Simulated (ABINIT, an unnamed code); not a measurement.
## Quasiparticle gap of Ca3BiN (Pm-3m) in ABINIT

How does a plane-wave GW calculation on Ca3BiN (Pm-3m) run from the first input to the gap?

Method: LDA and many-body steps on it, plane waves, in ABINIT 10.8.3.

## (1) The structure

It takes space group Pm-3m (No. 221, cubic). Conventional cell: a = 4.888 Å, b = 4.888 Å, c = 4.888 Å, α = 90.00°, β = 90.00°, γ = 90.00°. Nearest to Ca lie 2 N at 2.44 Å. Nearest to Bi lie 12 Ca at 3.46 Å. Nearest to N lie 6 Ca at 2.44 Å. Farther neighbours and most contacts between anions are not listed.

The cell and positions come from the Crystallography Open Database and are kept as given unless a step says otherwise. Spin-orbit coupling is left out unless a step names it.

## (2) Ground state

This step: ABINIT 10.8.3; DFT, LDA, plane waves, norm-conserving pseudopotentials.

The ground-state density comes first.

Input file run.abi:

```
acell 3*1.0 Angstrom
rprim 
  4.888400000000 0.000000000000 0.000000000000
  0.000000000000 4.888400000000 0.000000000000
  0.000000000000 0.000000000000 4.888400000000
ntypat 3
znucl 20 83 7
natom 5
typat 1 1 1 2 3
xred 
  0.000000000000 0.500000000000 0.500000000000
  0.500000000000 0.000000000000 0.500000000000
  0.500000000000 0.500000000000 0.000000000000
  0.000000000000 0.000000000000 0.000000000000
  0.500000000000 0.500000000000 0.500000000000
pp_dirpath "pseudos"
pseudos "Ca.upf, Bi.upf, N.upf"
ecut 36
ngkpt 4 4 4
nshiftk 1
shiftk 0 0 0
kptopt 1
chksymbreak 0
nband 31
occopt 1
tolvrs 1e-10
nstep 60
prtwf 0
optforces 0
optstress 0
indata_prefix "in"
outdata_prefix "out"
tmpdata_prefix "tmp"
```

The run is started by

```sh
> OMP_NUM_THREADS=1 mpirun -n 4 abinit run.abi > log
```

Numbers of over 12 decimals in the logs are rounded to 6 here.

The program printed:

```text
.Version 10.8.3 of ABINIT. v10.8.2 released Aug 2026.

 Symmetries : space group Pm -3 m (#221); Bravais cP (primitive cubic)
================================================================================
 Values of the parameters that define the memory need of the present run
     intxc =       0    ionmov =       0      iscf =       7    lmnmax =       6
     lnmax =       6     mgfft =      50  mpssoang =       3    mqgrid =    3001
     natom =       5  nloc_mem =       1    nspden =       1   nspinor =       1
    nsppol =       1      nsym =      48    n1xccc =    2501    ntypat =       3
    occopt =       1   xclevel =       1
-    mband =          31        mffmem =           1         mkmem =           3
       mpw =        8174          nfft =      125000          nkpt =          10
================================================================================
  Rough estimation (10% accuracy) of disk space for files :
================================================================================

--------------------------------------------------------------------------------
------------- Echo of variables that govern the present computation ------------
--------------------------------------------------------------------------------
 -outvars: echo values of preprocessed input variables --------
            acell      1.8897261259E+00  1.8897261259E+00  1.8897261259E+00 Bohr

      chksymbreak           0
             ecut      3.60000000E+01 Hartree
-          fftalg         312

              ixc       -1012
              kpt      0.00000000E+00  0.00000000E+00  0.00000000E+00
                       2.50000000E-01  0.00000000E+00  0.00000000E+00
                       5.00000000E-01  0.00000000E+00  0.00000000E+00
                       2.50000000E-01  2.50000000E-01  0.00000000E+00
                       5.00000000E-01  2.50000000E-01  0.00000000E+00
                       5.00000000E-01  5.00000000E-01  0.00000000E+00
                       2.50000000E-01  2.50000000E-01  2.50000000E-01
                       5.00000000E-01  2.50000000E-01  2.50000000E-01
                       5.00000000E-01  5.00000000E-01  2.50000000E-01
                       5.00000000E-01  5.00000000E-01  5.00000000E-01
         kptrlatt        4    0    0      0    4    0      0    0    4
          kptrlen      3.69509488E+01
P           mkmem           3
            natom           5
            nband          31
            ngfft          50      50      50
             nkpt          10
            nstep          60
             nsym          48
           ntypat           3
              occ      2.000000  2.000000  2.000000  2.000000  2.000000  2.000000
                       2.000000  2.000000  2.000000  2.000000  2.000000  2.000000
                       2.000000  2.000000  2.000000  2.000000  2.000000  2.000000
                       2.000000  2.000000  2.000000  2.000000  2.000000  2.000000
                       2.000000  0.000000  0.000000  0.000000  0.000000  0.000000
                       0.000000
        optforces           0
        optstress           0
            prtwf           0
            rprim      4.8884000000E+00  0.0000000000E+00  0.0000000000E+00
                       0.0000000000E+00  4.8884000000E+00  0.0000000000E+00
[...]
spgroup         221

           tolvrs      1.00000000E-10

             xred      0.0000000000E+00  5.0000000000E-01  5.0000000000E-01
[...]
znucl       20.00000   83.00000    7.00000

================================================================================

 chkinp: Checking input parameters for consistency.

================================================================================
== DATASET  1 ==================================================================
-   mpi_nproc: 4, omp_nthreads: 1 (-1 if OMP is not activated)

--- !DatasetInfo
iteration_state: {dtset: 1, }
dimensions: {natom: 5, nkpt: 10, mband: 31, nsppol: 1, nspinor: 1, nspden: 1, mpw: 8174, }
cutoff_energies: {ecut:  36.0, pawecutdg:  -1.0, }
electrons: {nelect:   5.00000000E+01, charge:   0.00000000E+00, occopt:   1.00000000E+00, tsmear:   1.00000000E-02, }

 Real(R)+Recip(G) space primitive vectors, cartesian coordinates (Bohr,Bohr^-1):
 R(1)=  9.2377372  0.0000000  0.0000000  G(1)=  0.1082516  0.0000000  0.0000000
 R(2)=  0.0000000  9.2377372  0.0000000  G(2)=  0.0000000  0.1082516  0.0000000
 R(3)=  0.0000000  0.0000000  9.2377372  G(3)=  0.0000000  0.0000000  0.1082516
 Unit cell volume ucvol=  7.8830959E+02 bohr^3
 Angles (23,13,12)=  9.00000000E+01  9.00000000E+01  9.00000000E+01 degrees

 getcut: wavevector=  0.0000  0.0000  0.0000  ngfft=  50  50  50
         ecut(hartree)=     36.000   => boxcut(ratio)=   2.00396

--- Pseudopotential description ------------------------------------------------
- Ca Generated using ONCVPSP code by D. R. Hamann
- 20.00000  10.00000  180309                  znucl, zion, pspdat
12 -1012 2 -1 1724                            pspcod,pspxc,lmax,lloc,mmax
     nproj     2     2     2
  pspatm : epsatm=   12.51424511
         --- l  ekb(1:nproj) -->
[...]
pspatm: atomic psp has been read  and splines computed

- Bi Generated using ONCVPSP code by D. R. Hamann
- 83.00000  15.00000  180309                  znucl, zion, pspdat
12 -1012 2 -1 1454                            pspcod,pspxc,lmax,lloc,mmax
     nproj     2     2     2
  pspatm : epsatm=   42.70767148
         --- l  ekb(1:nproj) -->
[...]
pspatm: atomic psp has been read  and splines computed

- N Generated using ONCVPSP code by D. R. Hamann
-  7.00000   5.00000  180309                  znucl, zion, pspdat
12 -1012 1 -1 1058                            pspcod,pspxc,lmax,lloc,mmax
     nproj     2     2     0
  pspatm : epsatm=    5.30777321
         --- l  ekb(1:nproj) -->
[...]
pspatm: atomic psp has been read  and splines computed

   4.27790900E+03                                ecore*ucvol(ha*bohr**3)
--------------------------------------------------------------------------------

_setup2: Arith. and geom. avg. npw (full set) are    8140.922    8140.890

================================================================================

--- !BeginCycle
iteration_state: {dtset: 1, }
solver: {iscf: 7, nstep: 60, nline: 4, wfoptalg: 0, }
tolerances: {tolvrs: 1.00E-10, }

     iter   Etot(hartree)      deltaE(h)  residm     vres2
 ETOT  1  -207.97974629630    -2.080E+02 1.171E-01 2.237E+03
 ETOT  2  -207.68283623932     2.969E-01 2.373E-02 3.194E+03
 ETOT  3  -208.47955212491    -7.967E-01 1.443E-02 2.738E+02
 ETOT  4  -208.52199544251    -4.244E-02 3.475E-03 2.429E+00
 ETOT  5  -208.52261818984    -6.227E-04 2.934E-03 7.058E-01
 ETOT  6  -208.52271090657    -9.272E-05 6.640E-04 1.891E-02
 ETOT  7  -208.52271237053    -1.464E-06 5.770E-04 3.912E-02
 ETOT  8  -208.52271906884    -6.698E-06 2.419E-04 2.214E-04
 ETOT  9  -208.52271911371    -4.487E-08 2.088E-04 2.462E-05
 ETOT 10  -208.52271912079    -7.082E-09 1.599E-04 8.062E-06
 ETOT 11  -208.52271912230    -1.512E-09 1.335E-04 2.799E-07
 ETOT 12  -208.52271912238    -7.429E-11 1.025E-04 2.430E-09
 ETOT 13  -208.52271912239    -8.185E-12 8.405E-05 5.136E-09
 ETOT 14  -208.52271912238     1.020E-11 6.160E-05 2.592E-11

 At SCF step   14       vres2   =  2.59E-11 < tolvrs=  1.00E-10 =>converged.

--- !ResultsGS
iteration_state: {dtset: 1, }
comment   : Summary of ground state results
lattice_vectors:
- [  9.2377372,   0.0000000,   0.0000000, ]
- [  0.0000000,   9.2377372,   0.0000000, ]
- [  0.0000000,   0.0000000,   9.2377372, ]
lattice_lengths: [   9.23774,    9.23774,    9.23774, ]
lattice_angles: [ 90.000,  90.000,  90.000, ] # degrees, (23, 13, 12)
lattice_volume:   7.8830959E+02
convergence: {deltae:  1.020E-11, res2:  2.592E-11, residm:  6.160E-05, diffor:  0.000E+00, }
etotal    :  -2.08522719E+02
entropy   :   0.00000000E+00
fermie    :   2.21229740E-01
cartesian_stress_tensor: null
pressure_GPa: null
xred      :
- [  0.0000E+00,   5.0000E-01,   5.0000E-01, Ca]
- [  5.0000E-01,   0.0000E+00,   5.0000E-01, Ca]
- [  5.0000E-01,   5.0000E-01,   0.0000E+00, Ca]
- [  0.0000E+00,   0.0000E+00,   0.0000E+00, Bi]
- [  5.0000E-01,   5.0000E-01,   5.0000E-01,  N]
cartesian_forces: null
force_length_stats: {min: null, max: null, mean: null, }

 Integrated electronic density in atomic spheres:
 ------------------------------------------------
 Atom  Sphere_radius  Integrated_density
[...]
================================================================================

 ----iterations are completed or convergence reached----

 Mean square residual over all n,k,spin=   31.347E-08; max=  61.595E-06
 reduced coordinates (array xred) for    5 atoms
       0.000000000000      0.500000000000      0.500000000000
       0.500000000000      0.000000000000      0.500000000000
       0.500000000000      0.500000000000      0.000000000000
       0.000000000000      0.000000000000      0.000000000000
       0.500000000000      0.500000000000      0.500000000000
 rms dE/dt=  0.0000E+00; max dE/dt=  0.0000E+00; dE/dt below (all hartree)
    1       0.000000000000      0.000000000000      0.000000000000
    2       0.000000000000      0.000000000000      0.000000000000
    3       0.000000000000      0.000000000000      0.000000000000
    4       0.000000000000      0.000000000000      0.000000000000
    5       0.000000000000      0.000000000000      0.000000000000

 cartesian coordinates (angstrom) at end:
    1      0.000000     2.444200     2.444200
    2      2.444200     0.000000     2.444200
    3      2.444200     2.444200     0.000000
    4      0.000000     0.000000     0.000000
    5      2.444200     2.444200     2.444200
 length scales=  1.889726125908  1.889726125908  1.889726125908 bohr
              =  1.000000000000  1.000000000000  1.000000000000 angstroms
 prteigrs : about to open file out_EIG
 Fermi (or HOMO) energy (hartree) =   0.22123   Average Vxc (hartree)=  -0.37232
 Eigenvalues (hartree) for nkpt=  10  k points:
 kpt#   1, nband= 31, wtk=  0.01563, kpt=  0.0000  0.0000  0.0000 (reduced coord)
  -1.25468   -1.25186   -1.25186   -0.58277   -0.58277   -0.58277   -0.58261   -0.58261
  -0.57298   -0.57298   -0.57298   -0.56742   -0.56742   -0.56742   -0.55682   -0.55682
  -0.55682   -0.22472   -0.16591    0.16579    0.16579    0.16579    0.22123    0.22123
   0.22123    0.23361    0.23361    0.25325    0.27362    0.27362    0.27362
 prteigrs : prtvol=0 or 1, do not print more k-points.

--- !EnergyTerms
iteration_state     : {dtset: 1, }
comment             : Components of total free energy in Hartree
kinetic             :  8.58302815649534E+01
hartree             :  4.21583574776245E+01
xc                  : -4.63323769962374E+01
Ewald energy        : -1.39826774879805E+02
psp_core            :  5.42668650923889E+00
local_psp           : -1.49170060732040E+02
non_local_psp       : -6.60883206610997E+00
total_energy        : -2.08522719122376E+02
total_energy_eV     : -5.67419225110117E+03
band_energy         : -2.24529052367506E+01

== END DATASET(S) ==============================================================
================================================================================

 -outvars: echo values of variables after computation  --------
           etotal     -2.0852271912E+02
            nband          31
             nkpt          10
          spgroup         221
 [... the other variables as echoed above ...]

 Calculation completed.
```

Run time: 40 s. Hardware: 4 MPI ranks of Arm Neoverse V1, shared host; peak memory 0.42 GiB; 2.7 min of CPU time.

Numbers from this step:

```
total energy               : -5674.1923 eV
gap                        : 0.3369 eV
k of the valence top       : 0, 0, 0
k of the conduction bottom : 0, 0, 0
least direct gap           : 0.3369 eV
```

The gap is direct, at Γ.

[end of part 1 of 3]

[Paths, hosts, dates, memory and timing lines, banners, echoed tables and standing remarks are left out of the program output.]

[Logs are printed without paths, hosts, clocks, repeated set-up lines and the standing remarks that a program may print on its own settings, such as how far it seeks lower states.]

[Runs of the session that timed out or met a known fault of the program may be left out.]

[Hosts, paths, dates, database ids (printed as entryN), source tags and the programs' standing remarks are cut or masked in the printed files.]

[G0W0 gaps are taken among the corrected bands and points alone; a level outside them can change the order at an edge.]

[Where the unnamed code stands beside ABINIT at settings called matched, ABINIT's density can come from a denser mesh and the files from another edition; pairs whose starting gaps differed by over 0.03 eV were left out, so agreement reads better than it is.]
